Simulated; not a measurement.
```xyz
3
Lattice="0.000 2.479 2.479 2.479 0.000 2.479 2.479 2.479 0.000" Properties=species:S:1:pos:R:3 pbc="T T T" subject="LuH2 (Fm-3m): phonons and vibrational spectra" method="DFT PBEsol, scalar-relativistic, plane waves, PAW" program="unnamed code" settings_of_one_run="cutoff 420 eV, 14×14×14 k-mesh, Methfessel-Paxton occupations, smearing width 0.15 eV" cost="3 runs, 18 s in all on 4 threads of Intel Xeon Platinum 8488C (Sapphire Rapids), shared host (the runs of this entry)" notes="With no gap, or one that is small against the smearing, the frequencies hang on the k mesh and the smearing, most of all near Kohn anomalies. The phonon runs are without spin polarisation, although the cell has an odd electron count. Spin-orbit coupling is left out, which can matter for the heavy elements here. These are harmonic frequencies at zero temperature: anharmonic shifts, linewidths and thermal expansion are left out." space_group_after_relaxation_within_0p01_a="Fm-3m" volume_per_atom="10.2 Å³" electronic_character="no gap on this mesh" highest_optical_mode_at_the_zone_centre_no_lo_to_term="1201 cm⁻¹" lowest_optical_zone_centre_mode="997 cm⁻¹" imaginary_modes_at_gamma_the_only_wavevector_solved="none"
Lu    0.000    0.000    0.000
H     1.240    1.240    1.240
H     3.719    3.719    3.719
```

[Logs are printed without paths, hosts, clocks, repeated set-up lines and the standing remarks that a program may print on its own settings, such as how far it seeks lower states.]

[Hosts, paths, dates, database ids (printed as entryN), source tags and the programs' standing remarks are cut or masked in the printed files.]
